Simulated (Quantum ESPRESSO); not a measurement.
**How volume moves the moments of NiAgO2**

Wanted: the trend of the moments of NiAgO2 with volume.

Program: Quantum ESPRESSO 7.5. Level of theory: PBE with U = 6 eV on Ni d (ortho-atomic projectors); plane waves with GBRV 1.5 PBE potentials, no spin-orbit coupling. Results are calculated unless marked as measured.

## (1) Set-up

It takes space group P6_3/mmc (No. 194, hexagonal). Conventional cell: a = 2.999 Å, b = 2.999 Å, c = 12.315 Å, α = 90.00°, β = 90.00°, γ = 120.00°. Nearest to Ni lie 6 O at 2.00 Å. Ag has 2 O at 2.07 Å nearest. O has 3 Ni at 2.00 Å and 1 Ag at 2.07 Å nearest. Farther neighbours and most contacts between anions are not listed.

The cell comes from Materials Project 2023-11-01, a database of computed structures, and need not be the stable phase.

## (2) Volume 0.92, ferro ++

All lengths scale alike; the factor is that of the volume. Atoms keep their fractional places. Seeded atoms are those given a starting moment.

Input file pw.in:

```
&CONTROL
  calculation = 'scf'
  prefix = 'pwscf'
  outdir = './tmp'
  pseudo_dir = './pseudo'
  disk_io = 'nowf'
  tprnfor = .true.
  tstress = .true.
/
&SYSTEM
  ibrav = 0
  nat = 8
  ntyp = 3
  ecutwfc = 40
  ecutrho = 280
  nbnd = 64
  occupations = 'smearing'
  smearing = 'fd'
  degauss = 0.00367493
  nspin = 2
  starting_magnetization(1) = 0.1111
  starting_magnetization(2) = 0
  starting_magnetization(3) = 0
/
&ELECTRONS
  conv_thr = 1.6d-08
  electron_maxstep = 150
  mixing_beta = 0.3
/
ATOMIC_SPECIES
Ni     58.6934 ni_pbe_v1.4.uspp.F.UPF
Ag    107.8682 ag_pbe_v1.4.uspp.F.UPF
O      15.9990 o_pbe_v1.2.uspp.F.UPF
CELL_PARAMETERS bohr
   5.5122411485    0.0000000000    0.0000000000
  -2.7561205742    4.7737408664    0.0000000000
   0.0000000000    0.0000000000   22.6342984295
ATOMIC_POSITIONS crystal
Ni      0.0000000000    0.0000000000    0.5000000000
Ni      0.0000000000    0.0000000000    0.0000000000
Ag      0.6666666700    0.3333333300    0.7500000000
Ag      0.3333333300    0.6666666700    0.2500000000
O       0.3333333300    0.6666666700    0.4180620000
O       0.6666666700    0.3333333300    0.9180620000
O       0.6666666700    0.3333333300    0.5819380000
O       0.3333333300    0.6666666700    0.0819380000
K_POINTS automatic
8 8 2 0 0 0
HUBBARD {ortho-atomic}
U Ni-3d 6.0000
```

Started as:

```bash
OMP_NUM_THREADS=1 mpirun -n 4 pw.x -nk 4 -in pw.in > pw.out
```

The program printed:

```text
Program PWSCF v.7.5 starts

     Message from routine setup:
     using ibrav=0 with symmetry is DISCOURAGED, use correct ibrav instead

     K-points division:     npool     =       4
     Subspace diagonalization in iterative solution of the eigenvalue problem:

     bravais-lattice index     =            0
     lattice parameter (alat)  =       5.5122  a.u.
     unit-cell volume          =     595.5992 (a.u.)^3
     number of atoms/cell      =            8
     number of atomic types    =            3
     number of electrons       =        98.00
     number of Kohn-Sham states=           64
     kinetic-energy cutoff     =      40.0000  Ry
     charge density cutoff     =     280.0000  Ry
     scf convergence threshold =      1.6E-08
     mixing beta               =       0.3000
     number of iterations used =            8  plain     mixing
     Exchange-correlation= SLA  PW   PBE  PBE
                           (   1   4   3   4   0   0   0)
     Hubbard projectors: ortho-atomic
     Hubbard parameters of DFT+U (Dudarev formulation) in eV:
     U(Ni-3d) =  6.0000

     Internal variables: lda_plus_u =T, lda_plus_u_kind = 0

     Internal variables: orbital_resolved =F, hub_pot_fix =F, apply_U = F

     celldm(1)=   5.512241  celldm(2)=   0.000000  celldm(3)=   0.000000
     celldm(4)=   0.000000  celldm(5)=   0.000000  celldm(6)=   0.000000

     crystal axes: (cart. coord. in units of alat)
               a(1) = (   1.000000   0.000000   0.000000 )
               a(2) = (  -0.500000   0.866025   0.000000 )
               a(3) = (   0.000000   0.000000   4.106188 )

     reciprocal axes: (cart. coord. in units 2 pi/alat)
               b(1) = (  1.000000  0.577350 -0.000000 )
               b(2) = (  0.000000  1.154701  0.000000 )
               b(3) = (  0.000000 -0.000000  0.243535 )

     PseudoPot. # 1 for Ni read from file:
     ni_pbe_v1.4.uspp.F.UPF
     Pseudo is Ultrasoft + core correction, Zval = 18.0

     PseudoPot. # 2 for Ag read from file:
     ag_pbe_v1.4.uspp.F.UPF
     Pseudo is Ultrasoft + core correction, Zval = 19.0

     PseudoPot. # 3 for O  read from file:
     o_pbe_v1.2.uspp.F.UPF
     Pseudo is Ultrasoft + core correction, Zval =  6.0

     atomic species   valence    mass     pseudopotential
     Ni               18.00    58.69340     Ni( 1.00)
     Ag               19.00   107.86820     Ag( 1.00)
     O                 6.00    15.99900     O ( 1.00)

     Starting magnetic structure
     atomic species   magnetization
     Ni              0.111
     Ag              0.000
     O               0.000

     24 Sym. Ops., with inversion, found (12 have fractional translation)

   Cartesian axes

     site n.     atom                  positions (alat units)
         1        Ni     tau(   1) = (   0.0000000   0.0000000   2.0530940  )
         2        Ni     tau(   2) = (   0.0000000   0.0000000   0.0000000  )
         3        Ag     tau(   3) = (   0.5000000   0.2886751   3.0796410  )
         4        Ag     tau(   4) = (  -0.0000000   0.5773503   1.0265470  )
         5        O      tau(   5) = (  -0.0000000   0.5773503   1.7166412  )
         6        O      tau(   6) = (   0.5000000   0.2886751   3.7697352  )
         7        O      tau(   7) = (   0.5000000   0.2886751   2.3895468  )
         8        O      tau(   8) = (  -0.0000000   0.5773503   0.3364528  )

     number of k points=    20  Fermi-Dirac smearing, width (Ry)=  0.0037
                       cart. coord. in units 2pi/alat
        k(    1) = (   0.0000000   0.0000000   0.0000000), wk =   0.0078125
        k(    2) = (   0.0000000   0.0000000  -0.1217674), wk =   0.0078125
        k(    3) = (   0.0000000   0.1443376   0.0000000), wk =   0.0468750
        k(    4) = (   0.0000000   0.1443376  -0.1217674), wk =   0.0468750
        k(    5) = (   0.0000000   0.2886751   0.0000000), wk =   0.0468750
        [... 15 further k-points ...]

     Dense  grid:    47203 G-vectors     FFT dimensions: (  30,  30, 128)

     Smooth grid:    20335 G-vectors     FFT dimensions: (  24,  24,  96)

     Check: negative core charge=   -0.000008
     Generating pointlists ...
     new r_m :   0.2756 (alat units)  1.5194 (a.u.) for type    1
     new r_m :   0.2847 (alat units)  1.5691 (a.u.) for type    2
     new r_m :   0.2756 (alat units)  1.5194 (a.u.) for type    3

     Initial potential from superposition of free atoms

     starting charge      92.9999, renormalised to      98.0000

     STARTING HUBBARD OCCUPATIONS:

     =================== HUBBARD OCCUPATIONS ===================
     ------------------------ ATOM    1 ------------------------
     Tr[ns(  1)] (up, down, total) =   5.00000  3.00000  8.00000
     Atomic magnetic moment for atom   1 =   2.00000
     [... lines left out ...]
     ------------------------ ATOM    2 ------------------------
     Tr[ns(  2)] (up, down, total) =   5.00000  3.00000  8.00000
     Atomic magnetic moment for atom   2 =   2.00000
     [... lines left out ...]
     Number of occupied Hubbard levels =   16.0000

     Atomic wfc used for Hubbard projectors are orthogonalized

     Starting wfcs are   68 randomized atomic wfcs

     Self-consistent Calculation

     iteration #  1     ecut=    40.00 Ry     beta= 0.30
     Davidson diagonalization with overlap
     ethr =  1.00E-02,  avg # of iterations =  4.5

     =================== HUBBARD OCCUPATIONS ===================
     ------------------------ ATOM    1 ------------------------
     Tr[ns(  1)] (up, down, total) =   4.78669  4.56028  9.34697
     Atomic magnetic moment for atom   1 =   0.22641
     [... lines left out ...]
     ------------------------ ATOM    2 ------------------------
     Tr[ns(  2)] (up, down, total) =   4.78669  4.56028  9.34697
     Atomic magnetic moment for atom   2 =   0.22641
     [... lines left out ...]
     Number of occupied Hubbard levels =   18.6939

     total energy              =   -1374.51753582 Ry
     estimated scf accuracy    <      86.98734457 Ry

     total magnetization       =     0.59 Bohr mag/cell
     absolute magnetization    =     1.06 Bohr mag/cell

     iteration #  2     ecut=    40.00 Ry     beta= 0.30
     Davidson diagonalization with overlap
     ethr =  1.00E-02,  avg # of iterations =  4.1

     total energy              =   -1387.01649403 Ry
     estimated scf accuracy    <     208.69533359 Ry

     total magnetization       =     0.06 Bohr mag/cell
     absolute magnetization    =     0.29 Bohr mag/cell

     [... further iterations left out ...]

     iteration # 17     ecut=    40.00 Ry     beta= 0.30
     Davidson diagonalization with overlap
     ethr =  2.19E-10,  avg # of iterations =  2.0

     total energy              =   -1406.39148962 Ry
     estimated scf accuracy    <       0.00000005 Ry

     total magnetization       =     2.00 Bohr mag/cell
     absolute magnetization    =     3.65 Bohr mag/cell

     iteration # 18     ecut=    40.00 Ry     beta= 0.30
     Davidson diagonalization with overlap
     ethr =  5.45E-11,  avg # of iterations =  1.5

     Magnetic moment per site  (integrated on atomic sphere of radius R)
     atom   1 (R=0.276)  charge= 15.3093  magn=  1.3362
     atom   2 (R=0.276)  charge= 15.3093  magn=  1.3362
     atom   3 (R=0.285)  charge= 15.1044  magn= -0.1065
     atom   4 (R=0.285)  charge= 15.1044  magn= -0.1065
     atom   5 (R=0.276)  charge=  5.3633  magn= -0.1302
     atom   6 (R=0.276)  charge=  5.3633  magn= -0.1302
     atom   7 (R=0.276)  charge=  5.3633  magn= -0.1302
     atom   8 (R=0.276)  charge=  5.3633  magn= -0.1302

     End of self-consistent calculation

     =================== HUBBARD OCCUPATIONS ===================
     ------------------------ ATOM    1 ------------------------
     Tr[ns(  1)] (up, down, total) =   4.77464  3.41113  8.18578
     Atomic magnetic moment for atom   1 =   1.36351
     [... lines left out ...]
     ------------------------ ATOM    2 ------------------------
     Tr[ns(  2)] (up, down, total) =   4.77464  3.41113  8.18578
     Atomic magnetic moment for atom   2 =   1.36351
     [... lines left out ...]
     Number of occupied Hubbard levels =   16.3716

     [... lines left out ...]
     the Fermi energy is    12.9231 ev

!    total energy              =   -1406.39149056 Ry
     estimated scf accuracy    <       0.00000001 Ry
     smearing contrib. (-TS)   =      -0.00196182 Ry
     internal energy E=F+TS    =   -1406.38952874 Ry

     The total energy is F=E-TS. E is the sum of the following terms:
     one-electron contribution =    -793.76076091 Ry
     hartree contribution      =     449.52651454 Ry
     xc contribution           =    -158.26125034 Ry
     ewald contribution        =    -904.14583191 Ry
     Hubbard energy            =       0.25179989 Ry

     total magnetization       =     2.00 Bohr mag/cell
     absolute magnetization    =     3.65 Bohr mag/cell

     convergence has been achieved in  18 iterations

     Forces acting on atoms (cartesian axes, Ry/au):

     atom    1 type  1   force =     0.00000000    0.00000000   -0.00000000
     atom    2 type  1   force =    -0.00000000    0.00000000    0.00000000
     atom    3 type  2   force =     0.00000000    0.00000000    0.00000000
     atom    4 type  2   force =     0.00000000    0.00000000    0.00000000
     atom    5 type  3   force =     0.00000000   -0.00000000   -0.01333978
     atom    6 type  3   force =    -0.00000000   -0.00000000   -0.01333978
     atom    7 type  3   force =     0.00000000   -0.00000000    0.01333978
     atom    8 type  3   force =    -0.00000000    0.00000000    0.01333978

     Total force =     0.026680     Total SCF correction =     0.000209

     Computing stress (Cartesian axis) and pressure

          total   stress  (Ry/bohr**3)                   (kbar)     P=      138.56
   0.00084772  -0.00000000   0.00000000          124.70       -0.00        0.00
  -0.00000000   0.00084772   0.00000000           -0.00      124.70        0.00
   0.00000000   0.00000000   0.00113020            0.00        0.00      166.26

=------------------------------------------------------------------------------=
   JOB DONE.
=------------------------------------------------------------------------------=
```

Run time: 83 s. Hardware: 4 MPI ranks of Intel Xeon at 2.70GHz, shared host; peak memory 0.63 GiB; 5.4 min of CPU time.

Spin moment in the atom's sphere by atom:

```csv
atom,spin moment in the atom's sphere (μB)
Ni1,1.34
Ni2,1.34
Ag3,-0.11
Ag4,-0.11
O5,-0.13
O6,-0.13
O7,-0.13
O8,-0.13
```

Read from the output:

```
smearing term TS       : 0.02669 eV
pressure               : 13.86 GPa
magnetization          : 2 μB
absolute magnetization : 3.647 μB
final state            : ferromagnetic
```

## (3) Volume 0.92, antiferro +-

pw.in: that of step 2 with these lines changed.

```diff
@@ -12,6 +12,6 @@
   nat = 8
-  ntyp = 3
+  ntyp = 4
   ecutwfc = 40
   ecutrho = 280
-  nbnd = 64
+  nbnd = 62
   occupations = 'smearing'
@@ -21,4 +21,5 @@
   starting_magnetization(1) = 0.1111
-  starting_magnetization(2) = 0
+  starting_magnetization(2) = -0.1111
   starting_magnetization(3) = 0
+  starting_magnetization(4) = 0
 /
@@ -30,3 +31,4 @@
 ATOMIC_SPECIES
-Ni     58.6934 ni_pbe_v1.4.uspp.F.UPF
+Ni1    58.6934 ni_pbe_v1.4.uspp.F.UPF
+Ni2    58.6934 ni_pbe_v1.4.uspp.F.UPF
 Ag    107.8682 ag_pbe_v1.4.uspp.F.UPF
@@ -38,4 +40,4 @@
 ATOMIC_POSITIONS crystal
-Ni      0.0000000000    0.0000000000    0.5000000000
-Ni      0.0000000000    0.0000000000    0.0000000000
+Ni1     0.0000000000    0.0000000000    0.5000000000
+Ni2     0.0000000000    0.0000000000    0.0000000000
 Ag      0.6666666700    0.3333333300    0.7500000000
@@ -49,2 +51,3 @@
 HUBBARD {ortho-atomic}
-U Ni-3d 6.0000
+U Ni1-3d 6.0000
+U Ni2-3d 6.0000
```

The program printed:

```text
     [... lines left out ...]
Program PWSCF v.7.5 starts
     [... lines left out ...]
     number of atoms/cell      =            8
     [... lines left out ...]
     number of electrons       =        98.00
     number of Kohn-Sham states=           62
     kinetic-energy cutoff     =      40.0000  Ry
     charge density cutoff     =     280.0000  Ry
     scf convergence threshold =      1.6E-08
     [... lines left out ...]
     12 Sym. Ops., with inversion, found
     [... lines left out ...]
     number of k points=    20  Fermi-Dirac smearing, width (Ry)=  0.0037
     [... lines left out ...]
     iteration # 24     ecut=    40.00 Ry     beta= 0.30
     [... lines left out ...]
     Magnetic moment per site  (integrated on atomic sphere of radius R)
     atom   1 (R=0.276)  charge= 15.3116  magn=  1.3354
     atom   2 (R=0.276)  charge= 15.3092  magn= -1.3351
     atom   3 (R=0.285)  charge= 15.1021  magn= -0.0000
     atom   4 (R=0.285)  charge= 15.1021  magn= -0.0000
     atom   5 (R=0.276)  charge=  5.3616  magn= -0.1235
     atom   6 (R=0.276)  charge=  5.3613  magn=  0.1235
     atom   7 (R=0.276)  charge=  5.3616  magn= -0.1235
     atom   8 (R=0.276)  charge=  5.3613  magn=  0.1235
     [... lines left out ...]
     Tr[ns(  1)] (up, down, total) =   4.77332  3.41131  8.18463
     [... lines left out ...]
     Tr[ns(  2)] (up, down, total) =   3.41134  4.77330  8.18464
     [... lines left out ...]
     the Fermi energy is    12.9539 ev
!    total energy              =   -1406.38739944 Ry
     estimated scf accuracy    <          1.4E-09 Ry
     smearing contrib. (-TS)   =      -0.00386305 Ry
     [... lines left out ...]
     total magnetization       =    -0.00 Bohr mag/cell
     absolute magnetization    =     3.40 Bohr mag/cell
     convergence has been achieved in  24 iterations
     [... lines left out ...]
     Total force =     0.024398     Total SCF correction =     0.000179
     [... lines left out ...]
          total   stress  (Ry/bohr**3)                   (kbar)     P=      138.72
     [... lines left out ...]
```

The job ended after 2.2 min (4 MPI ranks; peak memory 0.63 GiB).

Spin moment in the atom's sphere by atom:

```csv
atom,spin moment in the atom's sphere (μB)
Ni1,1.34
Ni2,-1.34
Ag3,0.00
Ag4,0.00
O5,-0.12
O6,0.12
O7,-0.12
O8,0.12
```

This step gave:

```
smearing term TS       : 0.05256 eV
pressure               : 13.87 GPa
magnetization          : 0 μB
absolute magnetization : 3.398 μB
final state            : antiferromagnetic
```

## (4) Volume 0.92, no spin polarisation

pw.in: that of step 3 with these lines changed.

```diff
@@ -12,3 +12,3 @@
   nat = 8
-  ntyp = 4
+  ntyp = 3
   ecutwfc = 40
@@ -19,7 +19,2 @@
   degauss = 0.00367493
-  nspin = 2
-  starting_magnetization(1) = 0.1111
-  starting_magnetization(2) = -0.1111
-  starting_magnetization(3) = 0
-  starting_magnetization(4) = 0
 /
@@ -31,4 +26,3 @@
 ATOMIC_SPECIES
-Ni1    58.6934 ni_pbe_v1.4.uspp.F.UPF
-Ni2    58.6934 ni_pbe_v1.4.uspp.F.UPF
+Ni     58.6934 ni_pbe_v1.4.uspp.F.UPF
 Ag    107.8682 ag_pbe_v1.4.uspp.F.UPF
@@ -40,4 +34,4 @@
 ATOMIC_POSITIONS crystal
-Ni1     0.0000000000    0.0000000000    0.5000000000
-Ni2     0.0000000000    0.0000000000    0.0000000000
+Ni      0.0000000000    0.0000000000    0.5000000000
+Ni      0.0000000000    0.0000000000    0.0000000000
 Ag      0.6666666700    0.3333333300    0.7500000000
@@ -51,3 +45,2 @@
 HUBBARD {ortho-atomic}
-U Ni1-3d 6.0000
-U Ni2-3d 6.0000
+U Ni-3d 6.0000
```

The program printed:

```text
     [... lines left out ...]
Program PWSCF v.7.5 starts
     [... lines left out ...]
     number of atoms/cell      =            8
     [... lines left out ...]
     number of electrons       =        98.00
     number of Kohn-Sham states=           62
     kinetic-energy cutoff     =      40.0000  Ry
     charge density cutoff     =     280.0000  Ry
     scf convergence threshold =      1.6E-08
     [... lines left out ...]
     24 Sym. Ops., with inversion, found (12 have fractional translation)
     [... lines left out ...]
     number of k points=    20  Fermi-Dirac smearing, width (Ry)=  0.0037
     [... lines left out ...]
     iteration # 15     ecut=    40.00 Ry     beta= 0.30
     [... lines left out ...]
     Tr[ns(  1)] =   8.30222
     [... lines left out ...]
     Tr[ns(  2)] =   8.30222
     [... lines left out ...]
     the Fermi energy is    13.7431 ev
!    total energy              =   -1406.26203758 Ry
     estimated scf accuracy    <          2.3E-09 Ry
     smearing contrib. (-TS)   =      -0.00465698 Ry
     [... lines left out ...]
     convergence has been achieved in  15 iterations
     [... lines left out ...]
     Total force =     0.058644     Total SCF correction =     0.000109
     [... lines left out ...]
          total   stress  (Ry/bohr**3)                   (kbar)     P=       86.78
     [... lines left out ...]
```

Wall time 50 s (4 MPI ranks); peak memory 0.53 GiB.

This step gave:

```yaml
smearing_term_ts: 0.06336 eV
pressure: 8.678 GPa
final_state: non-magnetic (no spin polarisation)
```

[end of part 1 of 2]

[Logs and program files are shortened in this print: banners, set-up blocks, solver, clock and traceback lines can be left out without a mark of their own.]

[Logs are printed without paths, hosts, clocks, repeated set-up lines and the standing remarks that a program may print on its own settings, such as how far it seeks lower states.]

[Hosts, paths, dates, database ids (printed as entryN), source tags and the programs' standing remarks are cut or masked in the printed files.]

[Where a cell is said to come from a database of computed structures, the database is the Materials Project.]
